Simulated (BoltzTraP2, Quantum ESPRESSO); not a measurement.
# Band extrema and thermoelectric coefficients of MgS, part 3 of 6

Aim: where do the bands of MgS have their extrema, how heavy are electrons and holes, and what Seebeck coefficient follows?

Quantum ESPRESSO 7.5; DFT PBEsol, scalar-relativistic, plane waves, GBRV ultrasoft pseudopotentials.

So far, gap on the ground-state mesh (eV): step 2 (a first look on a coarse mesh) 3.28; step 3 (relaxing cell and atoms, occupations fixed, SCF threshold …) 3.33. The relaxed cell has a = 5.648 Å (conventional setting).

### Step 4. Ground state

The self-consistent density of the unstrained cell, on which its band runs build.

scf.in

```
&control
   calculation = 'scf'
   prefix = 'x'
   outdir = './tmp'
   pseudo_dir = './pseudo'
   tprnfor = .true.
   tstress = .true.
/
&system
   ibrav = 0
   nat = 2
   ntyp = 2
   ecutwfc = 45.0
   ecutrho = 270.0
   occupations = 'fixed'
   nbnd = 10
/
&electrons
   conv_thr = 1.0d-12
   mixing_beta = 0.7
   electron_maxstep = 100
/
ATOMIC_SPECIES
 Mg     24.3050  Mg.upf
 S      32.0600  S.upf
CELL_PARAMETERS angstrom
     0.000000000    2.824188178    2.824188178
     2.824188178    0.000000000    2.824188178
     2.824188178    2.824188178    0.000000000
ATOMIC_POSITIONS crystal
 Mg     0.000000000   0.000000000   0.000000000
 S      0.750000000   0.750000000   0.750000000
K_POINTS automatic
 6 6 6 0 0 0
```

On the command line:

```bash
OMP_NUM_THREADS=1 mpirun -n 4 pw.x -nk 4 -in scf.in > scf.out
```

Output:

```text
[banner, memory and clock lines left out]
Program PWSCF v.7.5

     Message from routine setup:
     using ibrav=0 with symmetry is DISCOURAGED, use correct ibrav instead

     G-vector sticks info

     bravais-lattice index     =            0
     lattice parameter (alat)  =       7.5476  a.u.
     unit-cell volume          =     304.0237 (a.u.)^3
     number of atoms/cell      =            2
     number of atomic types    =            2
     number of electrons       =        16.00
     number of Kohn-Sham states=           10
     kinetic-energy cutoff     =      45.0000  Ry
     charge density cutoff     =     270.0000  Ry
     scf convergence threshold =      1.0E-12
     mixing beta               =       0.7000
     number of iterations used =            8  plain     mixing
     Exchange-correlation= SLA  PW   PSX  PSC
                           (   1   4  10   8   0   0   0)

     celldm(1)=   7.547576  celldm(2)=   0.000000  celldm(3)=   0.000000
     celldm(4)=   0.000000  celldm(5)=   0.000000  celldm(6)=   0.000000

     crystal axes: (cart. coord. in units of alat)
               a(1) = (   0.000000   0.707107   0.707107 )
               a(2) = (   0.707107   0.000000   0.707107 )
               a(3) = (   0.707107   0.707107   0.000000 )

     reciprocal axes: (cart. coord. in units 2 pi/alat)
               b(1) = ( -0.707107  0.707107  0.707107 )
               b(2) = (  0.707107 -0.707107  0.707107 )
               b(3) = (  0.707107  0.707107 -0.707107 )

     PseudoPot. # 1 for Mg read from file:
     ./pseudo/Mg.upf
     Pseudo is Ultrasoft, Zval = 10.0
     Using radial grid of  821 points,  7 beta functions with:
                l(1) =   0
                l(2) =   0
                l(3) =   0
                l(4) =   1
                l(5) =   1
                l(6) =   2
                l(7) =   2
     Q(r) pseudized with  8 coefficients,  rinner =    1.200   1.200   1.200
                                                       1.200   1.200

     PseudoPot. # 2 for S  read from file:
     ./pseudo/S.upf
     Pseudo is Ultrasoft + core correction, Zval =  6.0
     Using radial grid of  907 points,  6 beta functions with:
                l(1) =   0
                l(2) =   0
                l(3) =   1
                l(4) =   1
                l(5) =   2
                l(6) =   2
     Q(r) pseudized with  8 coefficients,  rinner =    1.300   1.300   1.300
                                                       1.300   1.300

     atomic species   valence    mass     pseudopotential
     Mg               10.00    24.30500     Mg( 1.00)
     S                 6.00    32.06000     S ( 1.00)

     24 Sym. Ops. (no inversion) found

   Cartesian axes

     site n.     atom                  positions (alat units)
         1        Mg     tau(   1) = (   0.0000000   0.0000000   0.0000000  )
         2        S      tau(   2) = (   1.0606602   1.0606602   1.0606602  )

     number of k points=    16
                       cart. coord. in units 2pi/alat
        k(    1) = (   0.0000000   0.0000000   0.0000000), wk =   0.0092593
        k(    2) = (   0.1178511   0.1178511  -0.1178511), wk =   0.0740741
        k(    3) = (   0.2357023   0.2357023  -0.2357023), wk =   0.0740741
        k(    4) = (  -0.3535534  -0.3535534   0.3535534), wk =   0.0370370
        k(    5) = (   0.2357023   0.0000000  -0.0000000), wk =   0.0555556
        k(    6) = (   0.3535534   0.1178511  -0.1178511), wk =   0.2222222
        k(    7) = (  -0.2357023  -0.4714045   0.4714045), wk =   0.2222222
        k(    8) = (  -0.1178511  -0.3535534   0.3535534), wk =   0.2222222
        k(    9) = (   0.0000000  -0.2357023   0.2357023), wk =   0.1111111
        k(   10) = (   0.4714045   0.0000000  -0.0000000), wk =   0.0555556
        k(   11) = (  -0.1178511  -0.5892557   0.5892557), wk =   0.2222222
        k(   12) = (  -0.0000000  -0.4714045   0.4714045), wk =   0.1111111
        k(   13) = (  -0.7071068   0.0000000   0.0000000), wk =   0.0277778
        k(   14) = (  -0.2357023  -0.4714045   0.7071068), wk =   0.2222222
        k(   15) = (  -0.1178511  -0.3535534   0.5892557), wk =   0.2222222
        k(   16) = (  -0.7071068   0.2357023   0.0000000), wk =   0.1111111

     Dense  grid:    22899 G-vectors     FFT dimensions: (  40,  40,  40)

     Smooth grid:    12339 G-vectors     FFT dimensions: (  36,  36,  36)

     Initial potential from superposition of free atoms

     starting charge      15.6997, renormalised to      16.0000
     Starting wfcs are    9 randomized atomic wfcs +    1 random wfcs

     per-process dynamical memory:    37.6 Mb

     Self-consistent Calculation

     iteration #  1     ecut=    45.00 Ry     beta= 0.70
     Davidson diagonalization with overlap
     ethr =  1.00E-02,  avg # of iterations =  5.7

     total energy              =    -149.27824948 Ry
     estimated scf accuracy    <       0.17422656 Ry

     iteration #  2     ecut=    45.00 Ry     beta= 0.70
     Davidson diagonalization with overlap
     ethr =  1.09E-03,  avg # of iterations =  2.2

     total energy              =    -149.32802620 Ry
     estimated scf accuracy    <       0.03672734 Ry

     iteration #  3     ecut=    45.00 Ry     beta= 0.70
     Davidson diagonalization with overlap
     ethr =  2.30E-04,  avg # of iterations =  2.0

     total energy              =    -149.33457864 Ry
     estimated scf accuracy    <       0.00077367 Ry

     iteration #  4     ecut=    45.00 Ry     beta= 0.70
     Davidson diagonalization with overlap
     ethr =  4.84E-06,  avg # of iterations =  7.2

     total energy              =    -149.33468476 Ry
     estimated scf accuracy    <       0.00006106 Ry

     iteration #  5     ecut=    45.00 Ry     beta= 0.70
     Davidson diagonalization with overlap
     ethr =  3.82E-07,  avg # of iterations =  2.1

     total energy              =    -149.33469807 Ry
     estimated scf accuracy    <       0.00000024 Ry

     iteration #  6     ecut=    45.00 Ry     beta= 0.70
     Davidson diagonalization with overlap
     ethr =  1.51E-09,  avg # of iterations =  5.4

     total energy              =    -149.33469880 Ry
     estimated scf accuracy    <       0.00000020 Ry

     iteration #  7     ecut=    45.00 Ry     beta= 0.70
     Davidson diagonalization with overlap
     ethr =  1.26E-09,  avg # of iterations =  2.0

     total energy              =    -149.33469883 Ry
     estimated scf accuracy    <          1.1E-09 Ry

     iteration #  8     ecut=    45.00 Ry     beta= 0.70
     Davidson diagonalization with overlap
     ethr =  7.14E-12,  avg # of iterations =  4.9

     total energy              =    -149.33469883 Ry
     estimated scf accuracy    <          5.4E-11 Ry

     iteration #  9     ecut=    45.00 Ry     beta= 0.70
     Davidson diagonalization with overlap
     ethr =  3.38E-13,  avg # of iterations =  4.4

     total energy              =    -149.33469883 Ry
     estimated scf accuracy    <          1.7E-11 Ry

     iteration # 10     ecut=    45.00 Ry     beta= 0.70
     Davidson diagonalization with overlap
     ethr =  1.08E-13,  avg # of iterations =  1.9

     total energy              =    -149.33469883 Ry
     estimated scf accuracy    <          1.4E-12 Ry

     iteration # 11     ecut=    45.00 Ry     beta= 0.70
     Davidson diagonalization with overlap
     ethr =  1.00E-13,  avg # of iterations =  1.0

     End of self-consistent calculation

          k = 0.0000 0.0000 0.0000 (  1471 PWs)   bands (ev):

   -70.4134 -37.3775 -37.3775 -37.3775  -8.2874   3.0042   3.0042   3.0042
     6.3328  10.8659

          k = 0.1179 0.1179-0.1179 (  1531 PWs)   bands (ev):

   -70.4134 -37.3783 -37.3777 -37.3777  -8.1309   1.9031   2.9131   2.9131
     7.3542  10.6133

          k = 0.2357 0.2357-0.2357 (  1540 PWs)   bands (ev):

   -70.4134 -37.3797 -37.3779 -37.3779  -7.7802   0.4225   2.7481   2.7481
     8.0428  11.0620

          k =-0.3536-0.3536 0.3536 (  1538 PWs)   bands (ev):

   -70.4133 -37.3803 -37.3780 -37.3780  -7.5802  -0.1980   2.6728   2.6728
     8.0183  10.5325

          k = 0.2357 0.0000-0.0000 (  1531 PWs)   bands (ev):

   -70.4134 -37.3783 -37.3778 -37.3778  -8.0790   1.9286   2.6966   2.6966
     7.6833  10.0075

          k = 0.3536 0.1179-0.1179 (  1549 PWs)   bands (ev):

   -70.4134 -37.3793 -37.3781 -37.3781  -7.7911   0.8432   2.4202   2.4824
     8.3639   9.8990

          k =-0.2357-0.4714 0.4714 (  1547 PWs)   bands (ev):

   -70.4133 -37.3801 -37.3784 -37.3782  -7.5282   0.0736   2.0472   2.4660
     8.5721   9.6791

          k =-0.1179-0.3536 0.3536 (  1557 PWs)   bands (ev):

   -70.4133 -37.3799 -37.3785 -37.3780  -7.5948   0.2614   1.9225   2.6571
     8.9555   9.6636

          k = 0.0000-0.2357 0.2357 (  1542 PWs)   bands (ev):

   -70.4134 -37.3790 -37.3781 -37.3778  -7.9073   1.1467   2.3001   2.8887
     8.4276  10.2941

          k = 0.4714 0.0000-0.0000 (  1552 PWs)   bands (ev):

   -70.4133 -37.3797 -37.3784 -37.3784  -7.6149   0.6412   2.1769   2.1769
     7.4876   8.9751

          k =-0.1179-0.5893 0.5893 (  1553 PWs)   bands (ev):

   -70.4133 -37.3801 -37.3788 -37.3785  -7.4144   0.3388   1.5957   2.1087
     7.4348   9.3080

          k =-0.0000-0.4714 0.4714 (  1550 PWs)   bands (ev):

   -70.4133 -37.3798 -37.3792 -37.3783  -7.4054   0.5535   0.9630   2.3269
     8.1669  10.3155

          k =-0.7071 0.0000 0.0000 (  1572 PWs)   bands (ev):

   -70.4133 -37.3804 -37.3787 -37.3787  -7.3520   0.1347   1.9511   1.9511
     6.7087   8.5465

          k =-0.2357-0.4714 0.7071 (  1548 PWs)   bands (ev):

   -70.4133 -37.3797 -37.3787 -37.3783  -7.5409   0.5085   1.6608   2.2950
     8.5472  10.0143

          k =-0.1179-0.3536 0.5893 (  1556 PWs)   bands (ev):

   -70.4133 -37.3799 -37.3790 -37.3784  -7.4054   0.4061   1.2990   2.0871
     8.6253   9.9489

          k =-0.7071 0.2357 0.0000 (  1558 PWs)   bands (ev):

   -70.4133 -37.3800 -37.3790 -37.3786  -7.3452   0.4498   1.4092   1.7100
     7.8278   9.7620

     highest occupied, lowest unoccupied level (ev):     3.0042    6.3328

!    total energy              =    -149.33469883 Ry
     estimated scf accuracy    <          3.1E-14 Ry

     The total energy is the sum of the following terms:
     one-electron contribution =    -114.44210328 Ry
     hartree contribution      =      57.60129912 Ry
     xc contribution           =     -25.06075280 Ry
     ewald contribution        =     -67.43314187 Ry

     convergence has been achieved in  11 iterations

     Forces acting on atoms (cartesian axes, Ry/au):

     atom    1 type  1   force =     0.00000000   -0.00000000    0.00000000
     atom    2 type  2   force =    -0.00000000    0.00000000   -0.00000000

     Total force =     0.000000     Total SCF correction =     0.000000

     Computing stress (Cartesian axis) and pressure

          total   stress  (Ry/bohr**3)                   (kbar)     P=        0.02
   0.00000017   0.00000000  -0.00000000            0.02        0.00       -0.00
  -0.00000000   0.00000017   0.00000000           -0.00        0.02        0.00
   0.00000000   0.00000000   0.00000017            0.00        0.00        0.02

     XML data file, charge density, pseudopotentials, collected wavefunctions
```

The job ended after 3.2 s (4 MPI ranks of Arm Neoverse V2, shared host; peak memory 0.08 GiB; 12 s of CPU time).

At this level the gap is 3.33 eV on the k-mesh of the self-consistent run, which can miss the band edges.

### Step 5. Band mesh and path

Transport needs the bands over the whole zone. They are solved at fixed density on 20×20×20 points, with empty bands.

nscf.in

```
&control
  verbosity = 'high'
   calculation = 'nscf'
   prefix = 'x'
   outdir = './tmp'
   pseudo_dir = './pseudo'
/
&system
  nbnd = 16
   ibrav = 0
   nat = 2
   ntyp = 2
   ecutwfc = 45.0
   ecutrho = 270.0
   occupations = 'fixed'
/
&electrons
  diago_full_acc = .true.
  diago_thr_init = 1.0d-9
   conv_thr = 1.0d-12
   mixing_beta = 0.7
   electron_maxstep = 100
/
ATOMIC_SPECIES
 Mg     24.3050  Mg.upf
 S      32.0600  S.upf
CELL_PARAMETERS angstrom
     0.000000000    2.824188178    2.824188178
     2.824188178    0.000000000    2.824188178
     2.824188178    2.824188178    0.000000000
ATOMIC_POSITIONS crystal
 Mg     0.000000000   0.000000000   0.000000000
 S      0.750000000   0.750000000   0.750000000
K_POINTS automatic
 20 20 20 0 0 0
```

On the command line:

```bash
OMP_NUM_THREADS=1 mpirun -n 4 pw.x -nk 4 -in nscf.in > nscf.out
```

Output:

```text
[banner, memory and clock lines left out]
Program PWSCF v.7.5

     Atomic positions and unit cell read from directory:
     ./tmp/x.save/

     Message from routine setup:
     using ibrav=0 with symmetry is DISCOURAGED, use correct ibrav instead

     G-vector sticks info

     bravais-lattice index     =            0
     lattice parameter (alat)  =       7.5476  a.u.
     unit-cell volume          =     304.0237 (a.u.)^3
     number of atoms/cell      =            2
     number of atomic types    =            2
     number of electrons       =        16.00
     number of Kohn-Sham states=           16
     kinetic-energy cutoff     =      45.0000  Ry
     charge density cutoff     =     270.0000  Ry
     Exchange-correlation= SLA  PW   PSX  PSC
                           (   1   4  10   8   0   0   0)

     celldm(1)=   7.547576  celldm(2)=   0.000000  celldm(3)=   0.000000
     celldm(4)=   0.000000  celldm(5)=   0.000000  celldm(6)=   0.000000

     crystal axes: (cart. coord. in units of alat)
               a(1) = (   0.000000   0.707107   0.707107 )
               a(2) = (   0.707107   0.000000   0.707107 )
               a(3) = (   0.707107   0.707107   0.000000 )

     reciprocal axes: (cart. coord. in units 2 pi/alat)
               b(1) = ( -0.707107  0.707107  0.707107 )
               b(2) = (  0.707107 -0.707107  0.707107 )
               b(3) = (  0.707107  0.707107 -0.707107 )

     PseudoPot. # 1 for Mg read from file:
     ./pseudo/Mg.upf
     Pseudo is Ultrasoft, Zval = 10.0
     Using radial grid of  821 points,  7 beta functions with:
                l(1) =   0
                l(2) =   0
                l(3) =   0
                l(4) =   1
                l(5) =   1
                l(6) =   2
                l(7) =   2
     Q(r) pseudized with  8 coefficients,  rinner =    1.200   1.200   1.200
                                                       1.200   1.200

     PseudoPot. # 2 for S  read from file:
     ./pseudo/S.upf
     Pseudo is Ultrasoft + core correction, Zval =  6.0
     Using radial grid of  907 points,  6 beta functions with:
                l(1) =   0
                l(2) =   0
                l(3) =   1
                l(4) =   1
                l(5) =   2
                l(6) =   2
     Q(r) pseudized with  8 coefficients,  rinner =    1.300   1.300   1.300
                                                       1.300   1.300

     atomic species   valence    mass     pseudopotential
     Mg               10.00    24.30500     Mg( 1.00)
     S                 6.00    32.06000     S ( 1.00)

     24 Sym. Ops. (no inversion) found

   Cartesian axes

     site n.     atom                  positions (alat units)
         1        Mg     tau(   1) = (   0.0000000   0.0000000   0.0000000  )
         2        S      tau(   2) = (   1.0606602   1.0606602   1.0606602  )

   Crystallographic axes

     site n.     atom                  positions (cryst. coord.)
         1        Mg     tau(   1) = (  0.0000000  0.0000000  0.0000000  )
         2        S      tau(   2) = (  0.7500000  0.7500000  0.7500000  )

     number of k points=   256
                       cart. coord. in units 2pi/alat
        k(    1) = (   0.0000000   0.0000000   0.0000000), wk =   0.0002500
        k(    2) = (   0.0353553   0.0353553  -0.0353553), wk =   0.0020000
        k(    3) = (   0.0707107   0.0707107  -0.0707107), wk =   0.0020000
        k(    4) = (   0.1060660   0.1060660  -0.1060660), wk =   0.0020000
        k(    5) = (   0.1414214   0.1414214  -0.1414214), wk =   0.0020000
        k(    6) = (   0.1767767   0.1767767  -0.1767767), wk =   0.0020000
        [...]

                       cryst. coord.
        k(    1) = (   0.0000000   0.0000000   0.0000000), wk =   0.0002500
        k(    2) = (  -0.0000000  -0.0000000   0.0500000), wk =   0.0020000
        k(    3) = (  -0.0000000  -0.0000000   0.1000000), wk =   0.0020000
        k(    4) = (   0.0000000   0.0000000   0.1500000), wk =   0.0020000
        k(    5) = (  -0.0000000  -0.0000000   0.2000000), wk =   0.0020000
        k(    6) = (   0.0000000   0.0000000   0.2500000), wk =   0.0020000
        [...]

     Dense  grid:    22899 G-vectors     FFT dimensions: (  40,  40,  40)

     Smooth grid:    12339 G-vectors     FFT dimensions: (  36,  36,  36)

     Dynamical RAM for                 wfc:       0.38 MB

     Dynamical RAM for     wfc (w. buffer):       0.38 MB

     Dynamical RAM for           str. fact:       0.70 MB

     Dynamical RAM for           local pot:       0.00 MB

     Dynamical RAM for          nlocal pot:       0.88 MB

     Dynamical RAM for                qrad:       3.52 MB

     Dynamical RAM for          rho,v,vnew:       2.51 MB

     Dynamical RAM for           G-vectors:       1.40 MB

     Dynamical RAM for          h,s,v(r/c):       0.05 MB

     Dynamical RAM for          <psi|beta>:       0.01 MB

     Dynamical RAM for                 psi:       0.76 MB

     Dynamical RAM for                hpsi:       0.76 MB

     Dynamical RAM for                spsi:       0.76 MB

     Dynamical RAM for      wfcinit/wfcrot:       0.76 MB

     Dynamical RAM for           addusdens:      18.25 MB

     The potential is recalculated from file :
     ./tmp/x.save/charge-density

     Starting wfcs are    9 randomized atomic wfcs +    7 random wfcs

     Band Structure Calculation
     Davidson diagonalization with overlap

     Computing kpt #:     1  of    64 on this pool

     Computing kpt #:     2  of    64 on this pool

     Computing kpt #:     3  of    64 on this pool

     Computing kpt #:     4  of    64 on this pool

     Computing kpt #:     5  of    64 on this pool

     Computing kpt #:     6  of    64 on this pool

     Computing kpt #:     7  of    64 on this pool

     Computing kpt #:     8  of    64 on this pool

     Computing kpt #:     9  of    64 on this pool

     Computing kpt #:    10  of    64 on this pool

     Computing kpt #:    11  of    64 on this pool

     Computing kpt #:    12  of    64 on this pool

     Computing kpt #:    13  of    64 on this pool

     Computing kpt #:    14  of    64 on this pool

     Computing kpt #:    15  of    64 on this pool

     Computing kpt #:    16  of    64 on this pool

[...]
Computing kpt #:    57  of    64 on this pool

     Computing kpt #:    58  of    64 on this pool

     Computing kpt #:    59  of    64 on this pool

     Computing kpt #:    60  of    64 on this pool

     Computing kpt #:    61  of    64 on this pool

     Computing kpt #:    62  of    64 on this pool

     Computing kpt #:    63  of    64 on this pool

     Computing kpt #:    64  of    64 on this pool

     ethr =  1.00E-09,  avg # of iterations = 34.5

     End of band structure calculation

          k = 0.0000 0.0000 0.0000 (  1471 PWs)   bands (ev):

   -70.4134 -37.3775 -37.3775 -37.3775  -8.2874   3.0042   3.0042   3.0042
     6.3328  10.8659  10.8659  10.8659  13.7262  13.7262  16.6210  16.8041

          k = 0.0354 0.0354-0.0354 (  1498 PWs)   bands (ev):

   -70.4134 -37.3776 -37.3775 -37.3775  -8.2725   2.8680   2.9950   2.9950
     6.4674  10.8256  10.9002  10.9002  13.6182  13.6182  16.5167  16.8952

          k = 0.0707 0.0707-0.0707 (  1522 PWs)   bands (ev):

   -70.4134 -37.3779 -37.3776 -37.3776  -8.2289   2.5199   2.9686   2.9686
     6.8045  10.7283  10.9904  10.9904  13.3803  13.3803  16.1689  17.2800

          k = 0.1061 0.1061-0.1061 (  1528 PWs)   bands (ev):

   -70.4134 -37.3782 -37.3777 -37.3777  -8.1591   2.0646   2.9286   2.9286
     7.2187  10.6326  11.0938  11.0938  13.1689  13.1689  15.7521  17.8863

     [... levels at further points cut ...]
          k =-0.7071 0.3536 0.0000 (  1564 PWs)   bands (ev):

   -70.4133 -37.3798 -37.3792 -37.3786  -7.3429   0.6712   1.1193   1.6387
     8.3882  10.9078  11.0566  11.4394  15.5836  16.6682  16.7102  17.9873

     highest occupied, lowest unoccupied level (ev):     3.0042    6.3328

     XML data file, pseudopotentials, collected wavefunctions
```

The job ended after 18 s (4 MPI ranks; peak memory 0.08 GiB).

Numbers from this step:

| Item | Value |
| --- | --- |
| gap on the band mesh | 3.329 eV |

(Part 3 of 6 ends here.)

[Launcher and loader lines and one remark on files are left out of these logs.]

[Logs are printed without paths, hosts, clocks, repeated set-up lines and the standing remarks that a program may print on its own settings, such as how far it seeks lower states.]

[Hosts, paths, dates, database ids (printed as entryN), source tags and the programs' standing remarks are cut or masked in the printed files.]
